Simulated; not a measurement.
# Ionic liquid MMIM+ FSI- at 350 K (75 atoms) in motion

Wanted: a short trajectory of ionic liquid MMIM+ FSI- at 350 K (75 atoms) with its pair distributions.

Calculated with an electronic-structure code; Kohn-Sham DFT, PBE+D3(BJ), PAW (set soft_2), plane waves.

### Step 1. Starting point

The cell holds 75 atoms: 15 C, 9 N, 27 H, 6 S, 12 O and 6 F. Its edges and angles: a = 9.425 Å, b = 9.425 Å, c = 9.425 Å, α = 90.0°, β = 90.0°, γ = 90.0°. 3 MMIM+, 3 FSI- placed at random, at 1.65 g/cm³; overlaps pushed apart, then 10 ps at 700 K with MMFF94 bonds, angles, torsions, charges and radii (Halgren, J. Comput. Chem. 17, 490 (1996)) in harmonic and 12-6 forms; charges of ions scaled by 0.8. Snapshot after 30 ps at 350 K and fixed volume.

As a file:

```xyz
75
Lattice="9.4245 0.0000 0.0000 0.0000 9.4245 0.0000 0.0000 0.0000 9.4245" Properties=species:S:1:pos:R:3 pbc="T T T"
C     7.4631    1.8610    2.9383
N     8.0858    0.6807    3.4923
C     7.5016    8.9542    3.9178
C     8.3615    8.1493    4.5378
N     0.1223    8.9135    4.4982
C     1.3732    8.7310    5.3154
C     9.3605    0.6809    3.9228
H     6.5437    2.1023    3.4850
H     7.1681    1.6492    1.9095
H     8.1836    2.7135    2.9826
H     6.4507    8.8641    3.6177
H     8.3098    7.1349    4.9603
H     2.2197    0.0608    5.0349
H     1.7613    7.6822    5.1268
H     1.1008    8.8433    6.3761
H     0.5937    1.5372    3.8554
C     7.1477    4.8492    9.0913
N     7.9247    5.5545    0.5971
C     7.9750    5.2982    1.9432
C     8.9812    6.1223    2.3624
N     0.0483    6.8540    1.2976
C     1.1516    7.7369    1.3615
C     8.8603    6.3875    0.1667
H     6.1485    5.0648    9.2910
H     7.2648    3.7540    9.3098
H     7.4847    5.1502    8.0919
H     7.4383    4.5173    2.3446
H     0.0957    6.4225    3.2302
H     1.2406    8.1943    0.2847
H     2.0704    7.1936    1.6103
H     0.9726    8.5077    2.1059
H     9.1534    6.7662    8.5711
C     7.7025    1.2991    6.9660
N     6.9983    0.4253    7.8195
C     7.3783    0.0137    9.0750
C     6.4043    8.6868    0.1840
N     5.3865    8.6474    8.6347
C     4.1265    7.9822    8.7369
C     5.7478    9.4175    7.5453
H     7.0527    2.0854    6.4884
H     8.0839    0.5455    6.3129
H     8.5101    1.8854    7.5320
H     8.3581    0.3478    0.0298
H     6.1955    8.3644    1.2391
H     3.3720    8.6771    8.3560
H     3.9983    7.6904    0.2591
H     4.0973    7.0246    8.2522
H     5.2652    0.0141    6.6002
N     2.2589    3.5549    5.4979
S     3.0606    2.5431    6.2990
O     2.3949    1.5500    7.0898
O     4.1759    1.9609    5.6245
F     3.7208    3.5201    7.3938
S     1.3356    4.4608    6.3957
O     1.9125    5.4563    7.2807
O     0.1369    3.7823    6.8970
F     0.7643    5.3962    5.2594
N     4.7936    4.9112    4.4212
S     4.3756    5.8991    3.3514
O     3.4316    6.9130    3.7497
O     5.3653    6.4547    2.4067
F     3.3314    5.1566    2.4139
S     5.9162    5.5045    5.3288
O     5.6549    6.8160    5.8869
O     7.2841    5.1474    5.0840
F     5.5877    4.7132    6.6947
N     2.7181    2.8478    0.4315
S     3.8891    2.0802    1.0604
O     3.8299    0.7767    1.6203
O     5.1462    2.3520    0.4108
F     4.1273    2.8669    2.3880
S     1.4022    2.5842    1.2500
O     1.2875    3.3224    2.4438
O     0.9890    1.2474    1.2568
F     0.3613    3.2764    0.3273
```

Before any run, some limits are plain. The network of contacts between molecules at the start is that of the classical potential that made the cell. The density was typed from a rule of thumb and may lie off the real one at this temperature. Sampling is at Γ alone, for a cell whose shortest periodic width is 9 Å.

### Step 2. Dynamics started at 350 K

A Nosé–Hoover thermostat steers the temperature while disturbing the dynamics little. The time step is 0.5 fs, short enough for the stretching of bonds to hydrogen.

input.yaml

```yaml
crystal:
  lattice:
    - [9.4245, 0.0, 0.0]
    - [0.0, 9.4245, 0.0]
    - [0.0, 0.0, 9.4245]
  atoms:
    - { symbol: C, position: [0.79188, 0.19746, 0.31177] }
    - { symbol: "N", position: [0.85796, 0.07223, 0.37056] }
    - { symbol: C, position: [0.79597, 0.9501, 0.4157] }
    - { symbol: C, position: [0.88721, 0.86469, 0.48149] }
    [... 65 atom lines left out ...]
    - { symbol: O, position: [0.54604, 0.24956, 0.04359] }
    - { symbol: F, position: [0.43793, 0.3042, 0.25338] }
    - { symbol: S, position: [0.14878, 0.2742, 0.13263] }
    - { symbol: O, position: [0.13661, 0.35253, 0.2593] }
    - { symbol: O, position: [0.10494, 0.13236, 0.13335] }
    - { symbol: F, position: [0.03834, 0.34765, 0.03473] }
kpoints:
  mp_grid: { grid: [1, 1, 1] }
hamiltonian:
  xc: pbe
  dispersion: d3bj
scf:
  occupations: { method: fermi_dirac, width: 0.025 }
output:
  forces: true
md:
  timestep: 0.5
  n_steps: 400
  ensemble: nvt_nose_hoover
  temperature: 350
  initial_velocities: maxwell_boltzmann
  seed: 3270
```

Run with:

```sh
dft run input.yaml --threads 4 --pin off --max-ram 8192MiB --backend cpu --events-out ev --progress --plain --runs-dir out
```

Numbers of over 12 decimals in the logs are rounded to 6 here.

Output:

```text
Warning: md: disabling space-group detection — thermal motion breaks the input geometry's symmetry, so no spatial operation reduces the k-mesh or symmetrises the density; time reversal is kept, so that k and −k are solved as one point where they differ and the mesh holds both, and exact exchange and, on two spinor components, a DFT+U term hold to it where the run has them: [...]
Engine: dft, aarch64-unknown-linux-gnu
Pseudopotentials: kind: paw
Pseudopotential: C, paw, valence charge 4, recommended cutoff 420 eV (normal), C.paw
Pseudopotential: N, paw, valence charge 5, recommended cutoff 420 eV (normal), N.paw
Pseudopotential: H, paw, valence charge 1, recommended cutoff 420 eV (normal), H.paw
Pseudopotential: S, paw, valence charge 6, recommended cutoff 420 eV (normal), S.paw
Pseudopotential: O, paw, valence charge 6, recommended cutoff 420 eV (normal), O.paw
Pseudopotential: F, paw, valence charge 7, recommended cutoff 420 eV (normal), F.paw
Functional definition: PBE
  parameter kappa = 0.804
  parameter beta = 0.066725
  exchange = pbe_x(kappa = kappa, mu = beta*pi^2/3)
  correlation = pbe_c(beta = beta)
Crystal: 75 atoms, lattice volume = 837.095 Å³
Basis set: ecut = 420 eV, 16375 PW (Γ), exchange–correlation on 128×128×128 points (8 copies of the dense FFT grid, shifted against one another)
Bands: 216, of which v1, the nominal top of the filled ones, is band 141 counted from 1 (140 counted from 0)
Symmetry: 1 space group operations
k-points: 1
Non-local potential: C, projectors of the file, l = 0: 2, l = 1: 2, l = 2: 1
Non-local potential: N, projectors of the file, l = 0: 2, l = 1: 2, l = 2: 1
Non-local potential: H, projectors of the file, l = 0: 2, l = 1: 1
Non-local potential: S, projectors of the file, l = 0: 2, l = 1: 2, l = 2: 2
Non-local potential: O, projectors of the file, l = 0: 2, l = 1: 2, l = 2: 1
Non-local potential: F, projectors of the file, l = 0: 2, l = 1: 2, l = 2: 1
PAW form: soft (Blöchl's): semilocal exchange-correlation on the pseudo side does not see the compensation charge
PAW one-centre angular grid: C, 110 points (default); XC on 64 Gauss nodes
PAW one-centre angular grid: N, 110 points (default); XC on 64 Gauss nodes
PAW one-centre angular grid: H, 110 points (default); XC on 64 Gauss nodes
PAW one-centre angular grid: S, 110 points (default); XC on 64 Gauss nodes
PAW one-centre angular grid: O, 110 points (default); XC on 64 Gauss nodes
PAW one-centre angular grid: F, 110 points (default); XC on 64 Gauss nodes
Initial density: superposition of atomic densities (neutral atoms: chi_scale 0, normalization atom), corrected by the library's trained network
Initial wavefunctions: pseudopotential atomic-orbital guess
Functional: x = pbe(κ = 0.804, μ = 0.219515), c = pbe(β = 0.066725)
SCF iter   1: F=—  HF=-24710.240582 eV  |F-HF|=—  |Δ(HF+E_count)|=         —  Δρ=5.73e-3  dr2=2.55e-1  ethr=1.77e-3  ⟨swp⟩=6.0  Hψ=1031  notcnv=0  defer=20
preconditioner: auto → Resta (q_TF=auto, 2.276 Å⁻¹)  ε∞=2.7  [insulator: Δε(μ)=3.914 eV  Ē_g=16.036 eV  σ=0.025 eV  W_gap=1.00  n_scr=170 (ndim 8)  ℏωp=21.1 eV  f_vac=0.216  D(μ)=0.00/eV (n_scr^D=0)  ε∞_Penn≈2.7]
SCF iter   2: F=—  HF=-24710.160185 eV  |F-HF|=—  |Δ(HF+E_count)|=   8.04e-2  Δρ=2.88e-3  dr2=4.97e-2  ethr=9.05e-5  ⟨swp⟩=2.0  Hψ=357  notcnv=0  defer=67
SCF iter   3: F=—  HF=-24710.178133 eV  |F-HF|=—  |Δ(HF+E_count)|=   1.79e-2  Δρ=1.23e-3  dr2=1.30e-2  ethr=1.76e-5  ⟨swp⟩=2.0  Hψ=282  notcnv=0  defer=67
SCF iter   4: F=—  HF=-24710.180540 eV  |F-HF|=—  |Δ(HF+E_count)|=   2.41e-3  Δρ=4.56e-4  dr2=1.80e-3  ethr=4.61e-6  ⟨swp⟩=2.0  Hψ=282  notcnv=0  defer=67
SCF iter   5: F=—  HF=-24710.180516 eV  |F-HF|=—  |Δ(HF+E_count)|=   2.47e-5  Δρ=2.06e-4  dr2=3.88e-4  ethr=6.39e-7  ⟨swp⟩=2.0  Hψ=283  notcnv=0  defer=67
SCF iter   6: F=—  HF=-24710.180531 eV  |F-HF|=—  |Δ(HF+E_count)|=   1.54e-5  Δρ=7.94e-5  dr2=6.36e-5  ethr=1.38e-7  ⟨swp⟩=2.0  Hψ=283  notcnv=0  defer=67
SCF iter   7: F=—  HF=-24710.181779 eV  |F-HF|=—  |Δ(HF+E_count)|=   1.25e-3  Δρ=2.74e-5  dr2=7.06e-6  ethr=2.25e-8  ⟨swp⟩=2.0  Hψ=278  notcnv=0  defer=67
SCF iter   8: F=—  HF=-24710.181780 eV  |F-HF|=—  |Δ(HF+E_count)|=   1.16e-6  Δρ=1.33e-5  dr2=1.37e-6  ethr=2.50e-9  ⟨swp⟩=2.0  Hψ=281  notcnv=0  defer=67
SCF iter   9: F=—  HF=-24710.181780 eV  |F-HF|=—  |Δ(HF+E_count)|=   1.30e-7  Δρ=5.04e-6  dr2=2.14e-7  ethr=4.84e-10  ⟨swp⟩=2.0  Hψ=283  notcnv=0  defer=67
SCF iter  10: F=-24710.181780 eV  HF=-24710.181780 eV  |F-HF|=5.59e-9  |Δ(HF+E_count)|=   2.78e-8  Δρ=1.73e-6  dr2=2.68e-8  ethr=2.66e-11  ⟨swp⟩=4.0  Hψ=626  notcnv=0
SCF 1 converged in 10 iterations: F = -24710.181780 eV  dr2 = 2.68e-8
  greatest PAW one-centre occupation: 0.937 electrons in one spin orbital (limit 2), on the F atom at site 61 (counted from 0), in its partial waves of l = 0
md step     0: t =     0.00 fs  T =   350.0 K  F+E_penalty+E_count = -24710.18178024 eV  E_kin = 3.347834 eV  conserved = -24706.83394626 eV  (10 SCF iters)
[... from here on, the SCF cycles and remarks between the steps are left out ...]
md step     1: t =     0.50 fs  T =   356.7 K  F+E_penalty+E_count = -24710.24769067 eV  E_kin = 3.411458 eV  conserved = -24706.83623263 eV  (8 SCF iters)
[...]
md step     5: t =     2.50 fs  T =   387.1 K  F+E_penalty+E_count = -24710.54424693 eV  E_kin = 3.702468 eV  conserved = -24706.84168539 eV  (5 SCF iters)
md step     6: t =     3.00 fs  T =   383.8 K  F+E_penalty+E_count = -24710.51096232 eV  E_kin = 3.670932 eV  conserved = -24706.83987135 eV  (4 SCF iters)
md step     7: t =     3.50 fs  T =   378.7 K  F+E_penalty+E_count = -24710.46046723 eV  E_kin = 3.622830 eV  conserved = -24706.83739458 eV  (4 SCF iters)
md step     8: t =     4.00 fs  T =   376.0 K  F+E_penalty+E_count = -24710.43200266 eV  E_kin = 3.596581 eV  conserved = -24706.83508289 eV  (4 SCF iters)
md step     9: t =     4.50 fs  T =   379.3 K  F+E_penalty+E_count = -24710.46212491 eV  E_kin = 3.627784 eV  conserved = -24706.83389050 eV  (4 SCF iters)
md step    10: t =     5.00 fs  T =   390.5 K  F+E_penalty+E_count = -24710.56990166 eV  E_kin = 3.734881 eV  conserved = -24706.83444168 eV  (8 SCF iters)
md step    11: t =     5.50 fs  T =   408.8 K  F+E_penalty+E_count = -24710.74745191 eV  E_kin = 3.910105 eV  conserved = -24706.83661087 eV  (4 SCF iters)
md step    12: t =     6.00 fs  T =   430.9 K  F+E_penalty+E_count = -24710.96193953 eV  E_kin = 4.121493 eV  conserved = -24706.83951126 eV  (4 SCF iters)
md step    13: t =     6.50 fs  T =   452.2 K  F+E_penalty+E_count = -24711.16895928 eV  E_kin = 4.325787 eV  conserved = -24706.84197901 eV  (4 SCF iters)
md step    14: t =     7.00 fs  T =   468.9 K  F+E_penalty+E_count = -24711.33014097 eV  E_kin = 4.485387 eV  conserved = -24706.84322716 eV  (4 SCF iters)
md step    15: t =     7.50 fs  T =   478.8 K  F+E_penalty+E_count = -24711.42532992 eV  E_kin = 4.580166 eV  conserved = -24706.84321856 eV  (4 SCF iters)
md step    16: t =     8.00 fs  T =   481.8 K  F+E_penalty+E_count = -24711.45370198 eV  E_kin = 4.608744 eV  conserved = -24706.84250310 eV  (4 SCF iters)
md step    17: t =     8.50 fs  T =   479.0 K  F+E_penalty+E_count = -24711.42630372 eV  E_kin = 4.581682 eV  conserved = -24706.84157159 eV  (4 SCF iters)
md step    18: t =     9.00 fs  T =   472.0 K  F+E_penalty+E_count = -24711.35911438 eV  E_kin = 4.515043 eV  conserved = -24706.84034851 eV  (4 SCF iters)
md step    19: t =     9.50 fs  T =   463.2 K  F+E_penalty+E_count = -24711.27336457 eV  E_kin = 4.430364 eV  conserved = -24706.83853838 eV  (4 SCF iters)
md step    20: t =    10.00 fs  T =   455.4 K  F+E_penalty+E_count = -24711.19825546 eV  E_kin = 4.356471 eV  conserved = -24706.83652349 eV  (8 SCF iters)
md step    21: t =    10.50 fs  T =   451.9 K  F+E_penalty+E_count = -24711.16409542 eV  E_kin = 4.322440 eV  conserved = -24706.83554039 eV  (4 SCF iters)
md step    22: t =    11.00 fs  T =   453.8 K  F+E_penalty+E_count = -24711.18432075 eV  E_kin = 4.340764 eV  conserved = -24706.83652486 eV  (4 SCF iters)
md step    23: t =    11.50 fs  T =   459.5 K  F+E_penalty+E_count = -24711.24258299 eV  E_kin = 4.395582 eV  conserved = -24706.83897848 eV  (5 SCF iters)
[...]
md step   393: t =   196.50 fs  T =   426.0 K  F+E_penalty+E_count = -24712.70401623 eV  E_kin = 4.074404 eV  conserved = -24706.84436977 eV  (4 SCF iters)
md step   394: t =   197.00 fs  T =   419.4 K  F+E_penalty+E_count = -24712.64720557 eV  E_kin = 4.011869 eV  conserved = -24706.84455763 eV  (4 SCF iters)
md step   395: t =   197.50 fs  T =   408.8 K  F+E_penalty+E_count = -24712.54988281 eV  E_kin = 3.909910 eV  conserved = -24706.84375955 eV  (4 SCF iters)
md step   396: t =   198.00 fs  T =   395.6 K  F+E_penalty+E_count = -24712.42756322 eV  E_kin = 3.784255 eV  conserved = -24706.84181196 eV  (4 SCF iters)
md step   397: t =   198.50 fs  T =   383.4 K  F+E_penalty+E_count = -24712.31280568 eV  E_kin = 3.666880 eV  conserved = -24706.83931573 eV  (4 SCF iters)
md step   398: t =   199.00 fs  T =   375.9 K  F+E_penalty+E_count = -24712.24509305 eV  E_kin = 3.595849 eV  conserved = -24706.83765771 eV  (4 SCF iters)
md step   399: t =   199.50 fs  T =   375.9 K  F+E_penalty+E_count = -24712.25004598 eV  E_kin = 3.595512 eV  conserved = -24706.83803168 eV  (4 SCF iters)
md step   400: t =   200.00 fs  T =   382.7 K  F+E_penalty+E_count = -24712.32226795 eV  E_kin = 3.660541 eV  conserved = -24706.84027760 eV  (8 SCF iters)
SCF converged after 8 iterations
Free energy (F): -24712.322268 eV
Harris-Foulkes:  -24712.322268 eV  (|F-HF|=9.54e-9)
Internal energy: -24712.322268 eV  (E = F + TS)
E sigma→0 (E₀):  -24712.322268 eV
Fermi energy:    2.790488 eV
--- Per-component energies (eV) ---
  E_band       = -2163.243194
  E_kinetic    = 6974.121122
  E_local      = -21813.355453  (includes V_loc(G=0)·N_el)
  E_nonlocal   = 2039.377863
  E_hartree    = 7973.944346
  E_xc         = -3442.768882
  E_vxc        = -4150.554326  (∫ρ·V_xc dr)
  E_paw        = -9362.155827  (= ΣΔE_a)
  E_vpaw       = -1160.730233  (= ΣTr[D̂ρ^β])
  E_aug_tail   = 0.006151  (compensation charges beyond the density's cutoff)
  E_ewald      = -7076.141292
  E_disp       = -5.350295  (pairwise vdW)
  E_smearing   = -0.000000  (= −TS)
  E_closure    = 0.000000  (closes the sum)
  Σ components = -24712.322268   (vs F -24712.322268, Δ=0.00e0)
--- Forces (eV/Å), atoms counted from 1 ---
  atom   1  C     -0.20431980    -1.17825510    -0.81090163
  atom   2  N      2.63539761     0.84871498     0.18207286
  atom   3  C     -2.52221470    -0.63347823    -0.28168678
  atom   4  C      1.17638718     1.47883241     0.37136127
  atom   5  N      0.58254158    -0.04322152    -0.09618671
  atom   6  C     -2.01894452    -0.78091604     0.15088573
  atom   7  C     -0.30851563    -2.01565150     1.02084473
  atom   8  H      0.01913677     0.46923637     0.40401325
  atom   9  H      0.23885567     0.33391168    -0.12075380
  atom  10  H     -0.98843790    -0.18513593     0.34393922
  atom  11  H      0.52975546    -0.46005657    -0.08027604
  atom  12  H     -0.14686802     0.44921732     0.01982195
  atom  13  H      0.47850990     0.18244251     0.13618319
  atom  14  H      0.14260267     0.55074972     0.00291514
[...]
atom  74  O     -0.67548117    -0.62181721     0.31652211
  atom  75  F      0.08196759     1.03431095     0.55846486
  max |Σ_I F_I| component: 5.16e-5 eV/Å
--- MD trajectory: 400 steps, t = 0.0 → 200.0 fs ---
  final state: T = 382.7 K   F+E_penalty+E_count = -24712.32226795 eV   E_kin = 3.660541 eV
  conserved energy: peak-to-peak 1.175e-2 eV (1.566e-4 eV/atom) over 200.0 fs
```

The job ended after 14 min (4 threads of Arm Neoverse V2, shared host; peak memory 0.93 GiB).

The column dr2 measures how far the density is from self-consistency, as an energy; F and HF (Harris–Foulkes) agree once it is small.

The program notes that it switched symmetry off.

Rows from the run:

| time (fs) | T (K) | potential (meV/atom) | conserved (meV/atom) |
| --- | --- | --- | --- |
| 0.0 | 350 | 0.0 | 0.00 |
| 13.5 | 451 | -13.2 | -0.10 |
| 26.5 | 362 | -2.3 | -0.01 |
| 40.0 | 492 | -19.7 | -0.11 |
| 53.5 | 493 | -21.4 | -0.06 |
| 66.5 | 446 | -17.5 | -0.09 |
| 80.0 | 449 | -20.6 | -0.07 |
| 93.5 | 369 | -13.1 | -0.07 |
| 106.5 | 439 | -24.2 | -0.08 |
| 120.0 | 393 | -20.2 | -0.10 |
| 133.5 | 412 | -24.2 | -0.09 |
| 146.5 | 459 | -31.6 | -0.15 |
| 160.0 | 423 | -28.4 | -0.07 |
| 173.5 | 481 | -37.4 | -0.13 |
| 186.5 | 399 | -28.8 | -0.11 |
| 200.0 | 383 | -28.5 | -0.08 |

Mean square displacement from the first frame to the last: C 0.57 Å², N 0.55 Å², H 1.6 Å², S 0.33 Å², O 0.52 Å², F 0.86 Å².

Table of mean square displacement by time lag:

| time lag (fs) | C (Å²) | F (Å²) | H (Å²) | N (Å²) | O (Å²) | S (Å²) |
| --- | --- | --- | --- | --- | --- | --- |
| 0.5 | 2.0e-5 | 1.9e-5 | 2.1e-4 | 2.2e-5 | 1.9e-5 | 1.2e-5 |
| 8.5 | 0.00480 | 0.00515 | 0.0332 | 0.00548 | 0.00522 | 0.00297 |
| 12.5 | 0.00902 | 0.0106 | 0.0537 | 0.0104 | 0.0106 | 0.00571 |
| 21.0 | 0.0188 | 0.0265 | 0.0779 | 0.0220 | 0.0251 | 0.0117 |
| 29.5 | 0.0308 | 0.0452 | 0.112 | 0.0347 | 0.0427 | 0.0176 |
| 37.5 | 0.0448 | 0.0641 | 0.162 | 0.0463 | 0.0615 | 0.0241 |
| 41.5 | 0.0526 | 0.0741 | 0.186 | 0.0516 | 0.0710 | 0.0279 |
| 50.0 | 0.0719 | 0.0975 | 0.250 | 0.0646 | 0.0909 | 0.0374 |
| 58.5 | 0.0943 | 0.124 | 0.319 | 0.0825 | 0.112 | 0.0494 |
| 62.5 | 0.106 | 0.137 | 0.348 | 0.0926 | 0.122 | 0.0558 |
| 70.5 | 0.131 | 0.164 | 0.418 | 0.115 | 0.144 | 0.0695 |
| 79.0 | 0.160 | 0.194 | 0.506 | 0.140 | 0.166 | 0.0840 |
| 87.5 | 0.188 | 0.228 | 0.581 | 0.165 | 0.189 | 0.0992 |
| 91.5 | 0.202 | 0.246 | 0.619 | 0.176 | 0.201 | 0.107 |
| 100.0 | 0.232 | 0.286 | 0.719 | 0.200 | 0.224 | 0.125 |

The drift taken off is the plain mean over atoms, not the centre of mass, so with hydrogen in the cell the heavy atoms' values at short lags are too large.

Over the second half of 200 fs the temperature averages 422 K with swings of 24 K r.m.s. The conserved energy stays within 0.16 meV/atom, peak to peak. From first frame to last H has the largest mean square displacement, 1.6 Å² at the end; the farthest move is 3.12 Å. The mean temperature of 422 K lies well off the 350 K of the input, so the thermostat hasn't yet brought the run to equilibrium. The run spans 0.20 ps, too short for its means to be equilibrium values.

[end of part 1 of 3]

[Logs are printed without paths, hosts, clocks, repeated set-up lines and the standing remarks that a program may print on its own settings, such as how far it seeks lower states.]

[Hosts, paths, dates, database ids (printed as entryN), source tags and the programs' standing remarks are cut or masked in the printed files.]

[The MMFF94 radii named for the starting cell were scaled by 0.96; in molecules described by MMFF94, hydrogen bound to N, O or S took a small fixed 12-6 site in their place.]
